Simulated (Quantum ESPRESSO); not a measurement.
# Monolayer CaHI: surface electronic structure, part 7 of 10

Wanted: the bands by layer, the work function or ionisation potential, and valence spectra of monolayer CaHI.

Quantum ESPRESSO 7.5; DFT, PBEsol, plane waves, ultrasoft GBRV pseudopotentials, scalar-relativistic (the session's first sound run).

So far. Step 2 (The crystal that the slab is cut from): At this level the gap is 3.22 eV on the k-mesh of the self-consistent run, which can miss the band edges.

## 8. With spin–orbit coupling: self-consistent run

This step: DFT, PBEsol, plane waves, norm-conserving PseudoDojo pseudopotentials, with spin-orbit coupling (Quantum ESPRESSO 7.5).

Spin–orbit coupling splits and shifts levels of heavy atoms, so the bands are solved again with spinors.

scf.in

```
&control
  calculation = 'scf'
  prefix = 'pes'
  outdir = './tmp'
  pseudo_dir = './pp'
  tprnfor = .true.
/
&system
  ibrav = 0
  nat = 6
  ntyp = 3
  ecutwfc = 72.0
  ecutrho = 288.0
  occupations = 'smearing'
  nbnd = 54
  smearing = 'fd'
  degauss = 0.00147
  noncolin = .true.
  lspinorb = .true.
/
&electrons
  conv_thr = 3.6e-08
  mixing_beta = 0.3
  electron_maxstep = 120
  mixing_mode = 'local-TF'
/
ATOMIC_SPECIES
I 126.9045 I.upf
Ca 40.0780 Ca.upf
H 1.0080 H.upf
CELL_PARAMETERS angstrom
 3.917531660 0.000000000 0.000000000
 0.000000000 3.917531660 0.000000000
 0.000000000 0.000000000 20.811650000
ATOMIC_POSITIONS crystal
I 0.500000000 0.000000000 0.631360850
Ca 0.000000000 0.500000000 0.556918770
H 0.500000000 0.500000000 0.500000000
H 0.000000000 0.000000000 0.500000000
Ca 0.500000000 0.000000000 0.443081230
I 0.000000000 0.500000000 0.368639150
K_POINTS automatic
8 8 1 0 0 0
```

Started as:

```sh
$ OMP_NUM_THREADS=1 mpirun -n 4 pw.x -nk 4 -in scf.in > scf.out
```

What it wrote:

```text
[banner, memory and clock lines left out]
Program PWSCF v.7.5 starts

          URL

     Message from routine setup:
     using ibrav=0 with symmetry is DISCOURAGED, use correct ibrav instead

     G-vector sticks info

     bravais-lattice index     =            0
     lattice parameter (alat)  =       7.4031  a.u.
     unit-cell volume          =    2155.4013 (a.u.)^3
     number of atoms/cell      =            6
     number of atomic types    =            3
     number of electrons       =        36.00
     number of Kohn-Sham states=           54
     kinetic-energy cutoff     =      72.0000  Ry
     charge density cutoff     =     288.0000  Ry
     scf convergence threshold =      3.6E-08
     mixing beta               =       0.3000
     number of iterations used =            8  local-TF  mixing
     Exchange-correlation= PBESOL
                           (   1   4  10   8   0   0   0)
     Non magnetic calculation with spin-orbit

     celldm(1)=   7.403062  celldm(2)=   0.000000  celldm(3)=   0.000000
     celldm(4)=   0.000000  celldm(5)=   0.000000  celldm(6)=   0.000000

     crystal axes: (cart. coord. in units of alat)
               a(1) = (   1.000000   0.000000   0.000000 )
               a(2) = (   0.000000   1.000000   0.000000 )
               a(3) = (   0.000000   0.000000   5.312440 )

     reciprocal axes: (cart. coord. in units 2 pi/alat)
               b(1) = (  1.000000  0.000000  0.000000 )
               b(2) = (  0.000000  1.000000  0.000000 )
               b(3) = (  0.000000  0.000000  0.188237 )

     PseudoPot. # 1 for I  read from file:
     ./pp/I.upf
     Pseudo is Norm-conserving + core correction, Zval =  7.0
     Generated using ONCVPSP code by D. R. Hamann
     Using radial grid of 1210 points, 10 beta functions with:
                l(1) =   0
                l(2) =   0
                l(3) =   1
                l(4) =   1
                l(5) =   1
                l(6) =   1
                l(7) =   2
                l(8) =   2
                l(9) =   2
               l(10) =   2

     PseudoPot. # 2 for Ca read from file:
     ./pp/Ca.upf
     Pseudo is Norm-conserving + core correction, Zval = 10.0
     Generated using ONCVPSP code by D. R. Hamann
     Using radial grid of 1746 points, 10 beta functions with:
                l(1) =   0
                l(2) =   0
                l(3) =   1
                l(4) =   1
                l(5) =   1
                l(6) =   1
                l(7) =   2
                l(8) =   2
                l(9) =   2
               l(10) =   2

     PseudoPot. # 3 for H  read from file:
     ./pp/H.upf
     Pseudo is Norm-conserving, Zval =  1.0
     Generated using ONCVPSP code by D. R. Hamann
     Using radial grid of 1180 points,  4 beta functions with:
                l(1) =   0
                l(2) =   0
                l(3) =   1
                l(4) =   1

     atomic species   valence    mass     pseudopotential
     I                 7.00   126.90450     I ( 1.00)
     Ca               10.00    40.07800     Ca( 1.00)
     H                 1.00     1.00800     H ( 1.00)

     16 Sym. Ops., with inversion, found ( 8 have fractional translation)

   Cartesian axes

     site n.     atom                  positions (alat units)
         1        I      tau(   1) = (   0.5000000   0.0000000   3.3540663  )
         2        Ca     tau(   2) = (   0.0000000   0.5000000   2.9585973  )
         3        H      tau(   3) = (   0.5000000   0.5000000   2.6562198  )
         4        H      tau(   4) = (   0.0000000   0.0000000   2.6562198  )
         5        Ca     tau(   5) = (   0.5000000   0.0000000   2.3538422  )
         6        I      tau(   6) = (   0.0000000   0.5000000   1.9583732  )

     number of k points=    15  Fermi-Dirac smearing, width (Ry)=  0.0015
                       cart. coord. in units 2pi/alat
        k(    1) = (   0.0000000   0.0000000   0.0000000), wk =   0.0156250
        k(    2) = (   0.0000000   0.1250000   0.0000000), wk =   0.0625000
        k(    3) = (   0.0000000   0.2500000   0.0000000), wk =   0.0625000
        k(    4) = (   0.0000000   0.3750000   0.0000000), wk =   0.0625000
        k(    5) = (   0.0000000  -0.5000000   0.0000000), wk =   0.0312500
        k(    6) = (   0.1250000   0.1250000   0.0000000), wk =   0.0625000
        k(    7) = (   0.1250000   0.2500000   0.0000000), wk =   0.1250000
        k(    8) = (   0.1250000   0.3750000   0.0000000), wk =   0.1250000
        k(    9) = (   0.1250000  -0.5000000   0.0000000), wk =   0.0625000
        k(   10) = (   0.2500000   0.2500000   0.0000000), wk =   0.0625000
        k(   11) = (   0.2500000   0.3750000   0.0000000), wk =   0.1250000
        k(   12) = (   0.2500000  -0.5000000   0.0000000), wk =   0.0625000
        k(   13) = (   0.3750000   0.3750000   0.0000000), wk =   0.0625000
        k(   14) = (   0.3750000  -0.5000000   0.0000000), wk =   0.0625000
        k(   15) = (  -0.5000000  -0.5000000   0.0000000), wk =   0.0156250

     Dense  grid:   177705 G-vectors     FFT dimensions: (  40,  40, 216)

     Initial potential from superposition of free atoms

     starting charge      35.9905, renormalised to      36.0000

     negative rho (up, down):  1.564E-05 0.000E+00
     Starting wfcs are   40 randomized atomic wfcs +   14 random wfcs

     per-process dynamical memory:   397.5 Mb

     Self-consistent Calculation

     iteration #  1     ecut=    72.00 Ry     beta= 0.30
     Davidson diagonalization with overlap
     ethr =  1.00E-02,  avg # of iterations =  9.2

     total energy              =    -209.24215840 Ry
     estimated scf accuracy    <       0.43358178 Ry

     iteration #  2     ecut=    72.00 Ry     beta= 0.30
     Davidson diagonalization with overlap
     ethr =  1.20E-03,  avg # of iterations =  2.5

     total energy              =    -209.16396717 Ry
     estimated scf accuracy    <       0.29150829 Ry

     iteration #  3     ecut=    72.00 Ry     beta= 0.30
     Davidson diagonalization with overlap
     ethr =  8.10E-04,  avg # of iterations =  4.1

     total energy              =    -209.19842624 Ry
     estimated scf accuracy    <       0.03370681 Ry

     iteration #  4     ecut=    72.00 Ry     beta= 0.30
     Davidson diagonalization with overlap
     ethr =  9.36E-05,  avg # of iterations = 12.8

     total energy              =    -209.19913345 Ry
     estimated scf accuracy    <       0.01658468 Ry

     iteration #  5     ecut=    72.00 Ry     beta= 0.30
     Davidson diagonalization with overlap
     c_bands:  1 eigenvalues not converged
     ethr =  4.61E-05,  avg # of iterations =  3.9

     total energy              =    -209.19951644 Ry
     estimated scf accuracy    <       0.00418253 Ry

     iteration #  6     ecut=    72.00 Ry     beta= 0.30
     Davidson diagonalization with overlap
     c_bands:  1 eigenvalues not converged
     ethr =  1.16E-05,  avg # of iterations =  9.0

     total energy              =    -209.19899396 Ry
     estimated scf accuracy    <       0.00262845 Ry

     iteration #  7     ecut=    72.00 Ry     beta= 0.30
     Davidson diagonalization with overlap
     ethr =  7.30E-06,  avg # of iterations =  8.2

     negative rho (up, down):  4.517E-06 0.000E+00

     total energy              =    -209.19901204 Ry
     estimated scf accuracy    <       0.00105491 Ry

     iteration #  8     ecut=    72.00 Ry     beta= 0.30
     Davidson diagonalization with overlap
     ethr =  2.93E-06,  avg # of iterations =  5.5

     negative rho (up, down):  6.114E-03 0.000E+00

     total energy              =    -209.19902906 Ry
     estimated scf accuracy    <       0.00092006 Ry

     iteration #  9     ecut=    72.00 Ry     beta= 0.30
     Davidson diagonalization with overlap
     ethr =  2.56E-06,  avg # of iterations =  7.4

     negative rho (up, down):  5.077E-03 0.000E+00

     total energy              =    -209.19908176 Ry
     estimated scf accuracy    <       0.00018742 Ry

     iteration # 10     ecut=    72.00 Ry     beta= 0.30
     Davidson diagonalization with overlap
     ethr =  5.21E-07,  avg # of iterations =  1.5

     negative rho (up, down):  3.793E-05 0.000E+00

     total energy              =    -209.19908793 Ry
     estimated scf accuracy    <       0.00009783 Ry

     iteration # 11     ecut=    72.00 Ry     beta= 0.30
     Davidson diagonalization with overlap
     ethr =  2.72E-07,  avg # of iterations =  6.7

     negative rho (up, down):  1.950E-04 0.000E+00

     total energy              =    -209.19911433 Ry
     estimated scf accuracy    <       0.00000505 Ry

     iteration # 12     ecut=    72.00 Ry     beta= 0.30
     Davidson diagonalization with overlap
     ethr =  1.40E-08,  avg # of iterations =  5.3

     total energy              =    -209.19911601 Ry
     estimated scf accuracy    <       0.00000189 Ry

     iteration # 13     ecut=    72.00 Ry     beta= 0.30
     Davidson diagonalization with overlap
     ethr =  5.26E-09,  avg # of iterations =  5.3

     negative rho (up, down):  5.841E-05 0.000E+00

     total energy              =    -209.19911821 Ry
     estimated scf accuracy    <       0.00000118 Ry

     iteration # 14     ecut=    72.00 Ry     beta= 0.30
     Davidson diagonalization with overlap
     ethr =  3.29E-09,  avg # of iterations =  3.4

     negative rho (up, down):  1.647E-05 0.000E+00

     total energy              =    -209.19911845 Ry
     estimated scf accuracy    <       0.00000016 Ry

     iteration # 15     ecut=    72.00 Ry     beta= 0.30
     Davidson diagonalization with overlap
     ethr =  4.58E-10,  avg # of iterations =  3.0

     End of self-consistent calculation

          k = 0.0000 0.0000 0.0000 ( 22099 PWs)   bands (ev):

   -40.6137 -40.6137 -40.5873 -40.5873 -22.0058 -22.0058 -21.9109 -21.9109
   -21.6532 -21.6532 -21.5728 -21.5728 -21.5500 -21.5500 -21.5020 -21.5020
   -13.3358 -13.3358 -13.2866 -13.2866  -5.7128  -5.7128  -3.8063  -3.8063
    -2.6701  -2.6701  -2.5542  -2.5542  -2.2799  -2.2799  -1.7829  -1.7829
    -1.6748  -1.6748  -1.6420  -1.6420   1.9151   1.9151   2.5523   2.5523
     3.1577   3.1577   3.1831   3.1831   3.1965   3.1965   3.3810   3.3811
     3.9893   4.1230   4.1235   4.5324   4.5326   4.7406

          k = 0.0000 0.1250 0.0000 ( 22168 PWs)   bands (ev):

   -40.6119 -40.6119 -40.5875 -40.5875 -22.0056 -22.0056 -21.9195 -21.9195
   -21.6521 -21.6521 -21.5849 -21.5849 -21.5475 -21.5475 -21.5102 -21.5102
   -13.2779 -13.2779 -13.2347 -13.2347  -5.6126  -5.6126  -3.7486  -3.7486
    -3.0395  -3.0395  -2.6564  -2.6564  -2.4408  -2.4408  -1.9533  -1.9533
    -1.8038  -1.8038  -1.6580  -1.6580   2.1783   2.1783   2.4711   2.4711
     2.9411   2.9411   3.0192   3.0192   3.5356   3.5356   3.8737   3.8737
     3.9537   3.9537   4.2480   4.2480   4.7837   4.7838

          k = 0.0000 0.2500 0.0000 ( 22180 PWs)   bands (ev):

   -40.6070 -40.6070 -40.5883 -40.5883 -22.0057 -22.0057 -21.9429 -21.9429
   -21.6517 -21.6517 -21.6043 -21.6043 -21.5525 -21.5525 -21.5228 -21.5228
   -13.1320 -13.1320 -13.1036 -13.1036  -5.3677  -5.3677  -3.8959  -3.8959
    -3.7251  -3.7251  -3.1844  -3.1844  -2.5468  -2.5468  -2.1080  -2.1080
[...]
4.2435   4.2435   4.4824   4.4824   4.7259   4.7275

          k = 0.0000 0.3750 0.0000 ( 22190 PWs)   bands (ev):

[...]
4.3279   4.3279   4.6834   4.6834   4.8159   4.8161

          k = 0.0000-0.5000 0.0000 ( 22224 PWs)   bands (ev):

[...]
4.6233   4.6233   4.6234   4.6237   5.0175   5.0176

          k = 0.1250 0.1250 0.0000 ( 22158 PWs)   bands (ev):

[...]
4.1798   4.1798   4.3418   4.3418   4.6762   4.6763

          k = 0.1250 0.2500 0.0000 ( 22229 PWs)   bands (ev):

[...]
4.4145   4.4145   4.5763   4.5763   4.8280   4.8283

          k = 0.1250 0.3750 0.0000 ( 22259 PWs)   bands (ev):

[...]
4.4842   4.4842   4.6692   4.6692   4.9131   4.9131

          k = 0.1250-0.5000 0.0000 ( 22268 PWs)   bands (ev):

[...]
4.6422   4.6424   4.6763   4.6765   5.0740   5.0814

          k = 0.2500 0.2500 0.0000 ( 22254 PWs)   bands (ev):

[...]
4.6271   4.6271   4.9709   4.9710   5.0320   5.0322

          k = 0.2500 0.3750 0.0000 ( 22271 PWs)   bands (ev):

[...]
4.3521   4.3521   5.0213   5.0213   5.2208   5.2213

          k = 0.2500-0.5000 0.0000 ( 22284 PWs)   bands (ev):

[...]
4.9353   4.9353   4.9602   4.9605   5.2259   5.2262

          k = 0.3750 0.3750 0.0000 ( 22268 PWs)   bands (ev):

[...]
4.4414   4.4415   5.0798   5.0801   5.3140   5.3146

          k = 0.3750-0.5000 0.0000 ( 22216 PWs)   bands (ev):

[...]
-2.6963  -2.6963  -2.5872  -2.5872   2.2747   2.2747   2.3003   2.3003
     3.3286   3.3286   3.3644   3.3644   4.4606   4.4608   4.4644   4.4645
     4.9830   4.9830   5.0309   5.0313   5.1871   5.1895

          k =-0.5000-0.5000 0.0000 ( 22260 PWs)   bands (ev):

   -40.5891 -40.5891 -40.5891 -40.5891 -22.0051 -22.0051 -22.0051 -22.0051
   -21.6559 -21.6559 -21.6559 -21.6559 -21.5837 -21.5837 -21.5837 -21.5837
   -12.6216 -12.6216 -12.6216 -12.6216  -4.5155  -4.5155  -4.5155  -4.5155
    -3.9344  -3.9344  -3.9344  -3.9344  -3.1195  -3.1195  -3.1195  -3.1195
    -2.8256  -2.8256  -2.8256  -2.8256   2.0826   2.0826   2.0826   2.0826
     3.5416   3.5416   3.5416   3.5416   4.7458   4.7458   4.7458   4.7459
     4.9548   4.9548   4.9548   4.9549   5.2227   5.2227

     the Fermi energy is    -0.2764 ev

!    total energy              =    -209.19911848 Ry
     estimated scf accuracy    <       0.00000004 Ry
     smearing contrib. (-TS)   =       0.00000000 Ry
     internal energy E=F+TS    =    -209.19911848 Ry

     The total energy is F=E-TS. E is the sum of the following terms:
     one-electron contribution =    -925.14266719 Ry
     hartree contribution      =     464.47971062 Ry
     xc contribution           =     -46.52037011 Ry
     ewald contribution        =     297.98420820 Ry

     convergence has been achieved in  15 iterations

     Forces acting on atoms (cartesian axes, Ry/au):

     atom    1 type  1   force =     0.00000000    0.00000000    0.00470692
     atom    2 type  2   force =     0.00000000    0.00000000    0.00007574
     atom    3 type  3   force =     0.00000000    0.00000000    0.00000000
     atom    4 type  3   force =     0.00000000    0.00000000    0.00000000
     atom    5 type  2   force =     0.00000000    0.00000000   -0.00007574
     atom    6 type  1   force =     0.00000000    0.00000000   -0.00470692

     Total force =     0.006657     Total SCF correction =     0.000616

     XML data file, charge density, pseudopotentials, collected wavefunctions

                                        0.00s GPU  (     493 calls)
```

Wall time 5.8 min (4 MPI ranks of Arm Neoverse V1, shared host).

Numbers from this step:

| Item | Value |
| --- | --- |
| free energy | -2846.2990 eV |
| Fermi energy | -0.2764 eV |
| gap on the k-mesh | 3.557 eV |

## 9. With spin–orbit coupling: planar potential

pp.x writes the bare plus Hartree potential and average.x takes its planar mean, whose flat part in the vacuum is the vacuum level.

pp.in

```
&inputpp
  prefix = 'pes'
  outdir = './tmp'
  filplot = 'v.dat'
  plot_num = 11
/
```

average.in

```
1
v.dat
1.0
400
3
3.779
```

Started as:

```sh
$ OMP_NUM_THREADS=1 pp.x -in pp.in > pp.out
$ OMP_NUM_THREADS=1 average.x < average.in > average.out
```

What it wrote:

```text
[banner, memory and clock lines left out]
Program POST-PROC v.7.5 starts

          URL

     ./tmp/pes.save/

     IMPORTANT: XC functional enforced from input :
     Exchange-correlation= PBESOL
                           (   1   4  10   8   0   0   0)
     Any further DFT definition will be discarded
     Please, verify this is what you really want

     G-vector sticks info

     Calling punch_plot, plot_num =  11
     Writing data to file  v.dat
     Message from routine chdens:
     namelist plot not found or invalid, exiting
```

Run time: 1.9 s. Hardware: 1 MPI rank.

Numbers from this step:

| Item | Value |
| --- | --- |
| ionisation potential, upper face | 6.247 eV |
| upper vacuum level less the lowest empty level (Kohn–Sham affinity) | 2.689 eV |
| ionisation potential, lower face | 6.247 eV |

The planar mean, electrostatic potential oscillates, so the rows of the table below give means over windows of 1 Å about each position, cut where the curve ends. Its maxima inside the range that stand out by 2 % of the span (Å: eV): 8.5: -2.88, 10.1: 0.507, 10.7: 0.507, 12.3: -2.88. Its minima: 7.7: -8.65, 9.2: -9.37, 10.4: -0.0788, 11.6: -9.37, 13.1: -8.65.

From the valence-band maximum. The planar mean, electrostatic potential by z; means over each step:

| z (Å) | planar mean, electrostatic potential (eV) |
| --- | --- |
| 0 | 6.25 |
| 1 | 6.25 |
| 2 | 6.25 |
| 3 | 6.25 |
| 4 | 6.25 |
| 5 | 6.22 |
| 6 | 5.72 |
| 7 | -0.766 |
| 8 | -6.43 |
| 9 | -6.60 |
| 10 | -1.03 |
| 11 | -2.48 |
| 12 | -5.76 |
| 13 | -7.03 |
| 14 | 1.40 |
| 15 | 5.94 |
| 16 | 6.23 |
| 17 | 6.25 |
| 18 | 6.25 |
| 19 | 6.25 |
| 20 | 6.25 |

[end of part 7 of 10]

[Logs are printed without paths, hosts, clocks, repeated set-up lines and the standing remarks that a program may print on its own settings, such as how far it seeks lower states.]

[Hosts, paths, dates, database ids (printed as entryN), source tags and the programs' standing remarks are cut or masked in the printed files.]

[Maps of the electrostatic potential energy from the unnamed code leave out the sawtooth potential of an applied field or a dipole correction, so their vacuum need not be flat; work functions include it.]
